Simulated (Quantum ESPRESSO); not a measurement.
# AlAs (F-43m): thermal conductivity from displaced supercells, part 4 of 5

Aim: the lattice thermal conductivity of AlAs, from forces on displaced supercells.

Experimental results on record:
- thermal conductivity 98 W/m/K near room temperature (given in “Combining the AFLOW GIBBS and Elastic Libraries to efficiently and robustly screen thermo-mechanical properties of solids”, 2017, arXiv:1611.05714)

Quantum ESPRESSO 7.5; DFT LDA, scalar-relativistic, plane waves, GBRV ultrasoft pseudopotentials.

So far. Step 3 (Relaxation): After the last step pw.x solved the final cell once more on a basis chosen for it, which moves the energy without moving the atoms. Step 4 (Self-consistent run): On a basis chosen for the relaxed cell the pressure is -0.0030 GPa, small enough for phonons. The relaxed cell has a = 5.636 Å (conventional setting).

## 5. Zone-centre response

In a polar crystal the Born charges and ε∞ give the long-range dipole term that a finite supercell misses. They are those of this k-mesh and were not tested on a denser one; where the gap is small they converge slowly, and the LO modes with them.

Contents of ph.in:

```
phonons
&inputph
   prefix = 'x'
   outdir = './tmp'
   fildyn = 'x.dyn'
   tr2_ph = 1.0d-18
   epsil = .true.
/
0.000000000 0.000000000 0.000000000
```

Contents of scf.in:

```
&control
   calculation = 'scf'
   prefix = 'x'
   outdir = './tmp'
   pseudo_dir = './pseudo'
   tprnfor = .true.
   tstress = .true.
/
&system
   ibrav = 0
   nat = 2
   ntyp = 2
   ecutwfc = 40.0
   ecutrho = 240.0
   occupations = 'fixed'
   nbnd = 6
/
&electrons
   conv_thr = 1.0d-12
   mixing_beta = 0.7
   electron_maxstep = 100
/
ATOMIC_SPECIES
 Al     26.9815  Al.upf
 As     74.9216  As.upf
CELL_PARAMETERS angstrom
     0.000000000    2.818000000    2.818000000
     2.818000000    0.000000000    2.818000000
     2.818000000    2.818000000    0.000000000
ATOMIC_POSITIONS crystal
 Al     0.000000000   0.000000000   0.000000000
 As     0.250000000   0.250000000   0.250000000
K_POINTS automatic
 8 8 8 0 0 0
```

Run with:

```sh
> OMP_NUM_THREADS=1 mpirun -n 8 ph.x -nk 8 -in ph.in > ph.out
```

The program printed:

```text
[banner, memory and clock lines left out]
Program PHONON v.7.5

     ./tmp/x.save/

     IMPORTANT: XC functional enforced from input :
     Exchange-correlation= PZ
                           (   1   1   0   0   0   0   0)
     Any further DFT definition will be discarded
     Please, verify this is what you really want

     G-vector sticks info

     Reading collected, re-writing distributed wavefunctions in ./tmp/

     Number and degeneracy of irreps per q-point
       N         xq(1)         xq(2)         xq(3)   N irreps
       1   0.000000000   0.000000000   0.000000000       2
        3   3

     Calculation of q =    0.0000000   0.0000000   0.0000000

     phonons

     bravais-lattice index     =            0
     lattice parameter (alat)  =       7.5310  a.u.
     unit-cell volume          =     302.0296 (a.u.)^3
     number of atoms/cell      =            2
     number of atomic types    =            2
     kinetic-energy cut-off    =      40.0000  Ry
     charge density cut-off    =     240.0000  Ry
     convergence threshold     =      1.0E-18
     beta                      =       0.7000
     number of iterations used =            4
     Exchange-correlation= PZ
                           (   1   1   0   0   0   0   0)

     celldm(1)=    7.53104  celldm(2)=    0.00000  celldm(3)=    0.00000
     celldm(4)=    0.00000  celldm(5)=    0.00000  celldm(6)=    0.00000

     crystal axes: (cart. coord. in units of alat)
               a(1) = (  0.0000  0.7071  0.7071 )
               a(2) = (  0.7071  0.0000  0.7071 )
               a(3) = (  0.7071  0.7071  0.0000 )

     reciprocal axes: (cart. coord. in units 2 pi/alat)
               b(1) = ( -0.7071  0.7071  0.7071 )
               b(2) = (  0.7071 -0.7071  0.7071 )
               b(3) = (  0.7071  0.7071 -0.7071 )

     Atoms inside the unit cell:

     Cartesian axes

     site n.  atom      mass           positions (alat units)
        1  Al     26.9815   tau(    1) = (    0.00000    0.00000    0.00000  )
        2  As     74.9216   tau(    2) = (    0.35355    0.35355    0.35355  )

     Computing dynamical matrix for
                    q = (   0.0000000   0.0000000   0.0000000 )

     25 Sym.Ops. (with q -> -q+G )

     G cutoff =  344.7952  (  18907 G-vectors)     FFT grid: ( 40, 40, 40)
     G cutoff =  229.8635  (  10369 G-vectors)  smooth grid: ( 32, 32, 32)
     number of k points=    29
                       cart. coord. in units 2pi/alat
        k(    1) = (   0.0000000   0.0000000   0.0000000), wk =   0.0039062
        k(    2) = (   0.0883883   0.0883883  -0.0883883), wk =   0.0312500
        k(    3) = (   0.1767767   0.1767767  -0.1767767), wk =   0.0312500
        k(    4) = (   0.2651650   0.2651650  -0.2651650), wk =   0.0312500
        k(    5) = (  -0.3535534  -0.3535534   0.3535534), wk =   0.0156250
        k(    6) = (   0.1767767   0.0000000   0.0000000), wk =   0.0234375
        k(    7) = (   0.2651650   0.0883883  -0.0883883), wk =   0.0937500
        k(    8) = (   0.3535534   0.1767767  -0.1767767), wk =   0.0937500
        k(    9) = (  -0.2651650  -0.4419417   0.4419417), wk =   0.0937500
        k(   10) = (  -0.1767767  -0.3535534   0.3535534), wk =   0.0937500
        k(   11) = (  -0.0883883  -0.2651650   0.2651650), wk =   0.0937500
        k(   12) = (   0.0000000  -0.1767767   0.1767767), wk =   0.0468750
        k(   13) = (   0.3535534   0.0000000   0.0000000), wk =   0.0234375
        k(   14) = (   0.4419417   0.0883883  -0.0883883), wk =   0.0937500
        k(   15) = (  -0.1767767  -0.5303301   0.5303301), wk =   0.0937500
        k(   16) = (  -0.0883883  -0.4419417   0.4419417), wk =   0.0937500
[...]
k(   22) = (   0.3535534   0.1767767   0.0000000), wk =   0.0937500
        k(   23) = (  -0.2651650  -0.4419417   0.6187184), wk =   0.1875000
        k(   24) = (  -0.1767767  -0.3535534   0.5303301), wk =   0.0937500
        k(   25) = (  -0.1767767  -0.5303301   0.7071068), wk =   0.0937500
        k(   26) = (  -0.0883883  -0.4419417   0.6187184), wk =   0.1875000
        k(   27) = (   0.0000000  -0.3535534   0.5303301), wk =   0.0937500
        k(   28) = (  -0.7071068   0.1767767  -0.0000000), wk =   0.0468750
        k(   29) = (  -0.7071068   0.3535534   0.0000000), wk =   0.0234375

     PseudoPot. # 1 for Al read from file:
     ./pseudo/Al.upf
     Pseudo is Ultrasoft + core correction, Zval =  3.0
     Using radial grid of  893 points,  3 beta functions with:
                l(1) =   0
                l(2) =   1
                l(3) =   2
     Q(r) pseudized with  8 coefficients,  rinner =    0.900   0.900   0.900
                                                       0.900   0.900

     PseudoPot. # 2 for As read from file:
     ./pseudo/As.upf
     Pseudo is Ultrasoft + core correction, Zval =  5.0
     Using radial grid of  875 points,  6 beta functions with:
                l(1) =   0
                l(2) =   0
                l(3) =   1
                l(4) =   1
                l(5) =   2
                l(6) =   2
     Q(r) pseudized with  8 coefficients,  rinner =    1.300   1.300   1.300
                                                       1.300   1.300

     Mode symmetry, T_d (-43m)  point group:

     Electric field:
     Dielectric constant
     Born effective charges as d Force / d E

     Atomic displacements:
     There are    2 irreducible representations

     Representation     1      3 modes -  To be done

     Representation     2      3 modes -  To be done

     Alpha used in Ewald sum =   2.5000

     Electric Fields Calculation

      thresh= 1.000E-02 alpha_mix =  0.700 |ddv_scf|^2 =  2.751E-07

      thresh= 5.245E-05 alpha_mix =  0.700 |ddv_scf|^2 =  1.195E-08

      thresh= 1.093E-05 alpha_mix =  0.700 |ddv_scf|^2 =  1.463E-10

      thresh= 1.210E-06 alpha_mix =  0.700 |ddv_scf|^2 =  1.072E-12

      thresh= 1.035E-07 alpha_mix =  0.700 |ddv_scf|^2 =  1.666E-15

      thresh= 4.082E-09 alpha_mix =  0.700 |ddv_scf|^2 =  1.979E-17

      thresh= 4.448E-10 alpha_mix =  0.700 |ddv_scf|^2 =  2.089E-19

     End of electric fields calculation

          Dielectric constant in cartesian axis

          (      10.081078732      -0.000000000       0.000000000 )
          (      -0.000000000      10.081078732       0.000000000 )
          (       0.000000000       0.000000000      10.081078732 )

          Effective charges (d Force / dE) in cartesian axis without acoustic sum rule applied (asr)

           atom    1  Al    Mean Z*:        2.11349
      Ex  (        2.11349        0.00000        0.00000 )
      Ey  (        0.00000        2.11349       -0.00000 )
      Ez  (        0.00000       -0.00000        2.11349 )
           atom    2  As    Mean Z*:       -2.19658
      Ex  (       -2.19658        0.00000       -0.00000 )
      Ey  (        0.00000       -2.19658       -0.00000 )
      Ez  (       -0.00000       -0.00000       -2.19658 )

          Effective charges Sum: Mean:       -0.08309
             -0.08309        0.00000       -0.00000
              0.00000       -0.08309       -0.00000
             -0.00000       -0.00000       -0.08309

          Effective charges (d Force / dE) in cartesian axis with asr applied:
           atom    1  Al    Mean Z*:        2.15503
      E*x (        2.15503       -0.00000        0.00000 )
      E*y (       -0.00000        2.15503        0.00000 )
      E*z (        0.00000        0.00000        2.15503 )
           atom    2  As    Mean Z*:       -2.15503
      E*x (       -2.15503        0.00000       -0.00000 )
      E*y (        0.00000       -2.15503       -0.00000 )
      E*z (       -0.00000       -0.00000       -2.15503 )

     Representation #   1 modes #   1   2   3

     Self-consistent Calculation

      thresh= 1.000E-02 alpha_mix =  0.700 |ddv_scf|^2 =  4.779E-08

      thresh= 2.186E-05 alpha_mix =  0.700 |ddv_scf|^2 =  2.507E-09

      thresh= 5.007E-06 alpha_mix =  0.700 |ddv_scf|^2 =  1.103E-10

      thresh= 1.050E-06 alpha_mix =  0.700 |ddv_scf|^2 =  8.712E-13

      thresh= 9.334E-08 alpha_mix =  0.700 |ddv_scf|^2 =  6.222E-15

      thresh= 7.888E-09 alpha_mix =  0.700 |ddv_scf|^2 =  7.727E-17

      thresh= 8.790E-10 alpha_mix =  0.700 |ddv_scf|^2 =  9.141E-19

     End of self-consistent calculation

     Convergence has been achieved

     Representation #   2 modes #   4   5   6

     Self-consistent Calculation

      thresh= 1.000E-02 alpha_mix =  0.700 |ddv_scf|^2 =  6.623E-09

      thresh= 8.138E-06 alpha_mix =  0.700 |ddv_scf|^2 =  4.837E-10

      thresh= 2.199E-06 alpha_mix =  0.700 |ddv_scf|^2 =  2.963E-12

      thresh= 1.721E-07 alpha_mix =  0.700 |ddv_scf|^2 =  8.287E-14

      thresh= 2.879E-08 alpha_mix =  0.700 |ddv_scf|^2 =  1.872E-15

      thresh= 4.326E-09 alpha_mix =  0.700 |ddv_scf|^2 =  2.588E-17

      thresh= 5.087E-10 alpha_mix =  0.700 |ddv_scf|^2 =  2.535E-19

     End of self-consistent calculation

     Convergence has been achieved

     Number of q in the star =    1
     List of q in the star:
          1   0.000000000   0.000000000   0.000000000

          Dielectric constant in cartesian axis

          (      10.081078732      -0.000000000       0.000000000 )
          (      -0.000000000      10.081078732       0.000000000 )
          (       0.000000000       0.000000000      10.081078732 )

          Effective charges (d Force / dE) in cartesian axis without acoustic sum rule applied (asr)

           atom    1  Al    Mean Z*:        2.11349
      Ex  (        2.11349        0.00000        0.00000 )
      Ey  (        0.00000        2.11349       -0.00000 )
      Ez  (        0.00000       -0.00000        2.11349 )
           atom    2  As    Mean Z*:       -2.19658
      Ex  (       -2.19658        0.00000       -0.00000 )
      Ey  (        0.00000       -2.19658       -0.00000 )
      Ez  (       -0.00000       -0.00000       -2.19658 )

          Effective charges Sum: Mean:       -0.08309
             -0.08309        0.00000       -0.00000
              0.00000       -0.08309       -0.00000
             -0.00000       -0.00000       -0.08309

          Effective charges (d Force / dE) in cartesian axis with asr applied:
           atom    1  Al    Mean Z*:        2.15503
      E*x (        2.15503       -0.00000        0.00000 )
      E*y (       -0.00000        2.15503        0.00000 )
      E*z (        0.00000        0.00000        2.15503 )
           atom    2  As    Mean Z*:       -2.15503
      E*x (       -2.15503        0.00000       -0.00000 )
      E*y (        0.00000       -2.15503       -0.00000 )
      E*z (       -0.00000       -0.00000       -2.15503 )

     Diagonalizing the dynamical matrix

     q = (    0.000000000   0.000000000   0.000000000 )

 **************************************************************************
     freq (    1) =      -0.198070 [THz] =      -6.606916 [cm-1]
     freq (    2) =      -0.198070 [THz] =      -6.606916 [cm-1]
     freq (    3) =      -0.198070 [THz] =      -6.606916 [cm-1]
     freq (    4) =      10.793481 [THz] =     360.031781 [cm-1]
     freq (    5) =      10.793481 [THz] =     360.031781 [cm-1]
     freq (    6) =      10.793481 [THz] =     360.031781 [cm-1]
 **************************************************************************

     Mode symmetry, T_d (-43m)  point group:

     freq (   1-   3) =         -6.6  [cm-1]   --> T_2  G_15 P_4   I+R
     freq (   4-   6) =        360.0  [cm-1]   --> T_2  G_15 P_4   I+R
```

The job ended after 15 s (8 MPI ranks of Arm Neoverse V2, shared host).

Numbers from this step:

* Γ frequencies: -6.61, -6.61, -6.61, 360.0, 360.0, 360.0 cm⁻¹ (negative: imaginary)
* Γ symmetry: T_2 G_15 P_4 I+R, T_2 G_15 P_4 I+R, T_2 G_15 P_4 I+R, T_2 G_15 P_4 I+R, T_2 G_15 P_4 I+R, T_2 G_15 P_4 I+R

ε∞:

```
10.08  0.00  0.00
 0.00 10.08  0.00
 0.00  0.00 10.08
```

Born charge (rows field, columns displacement), before the sum rule (e), principal values of the symmetric part by kind of site:

```
atom  atoms with these values    low  middle   high   mean
 Al1                        1   2.11    2.11   2.11   2.11
 As2                        1  -2.20   -2.20  -2.20  -2.20
```

In full for Al1:

```
2.11 0.00 0.00
0.00 2.11 0.00
0.00 0.00 2.11
```

The Born charges sum to zero within 0.083 e; the rest is removed before use. Acoustic frequencies in this log differ from zero by the error of the sum rule, which ph.x does not impose.

(Continued in part 5 of 5.)

[Logs are printed without paths, hosts, clocks, repeated set-up lines and the standing remarks that a program may print on its own settings, such as how far it seeks lower states.]

[Hosts, paths, dates, database ids (printed as entryN), source tags and the programs' standing remarks are cut or masked in the printed files.]

[A step with changed settings may run another functional than the one named; its input shows which.]

[Of the runs on displaced cells, only some may be shown.]
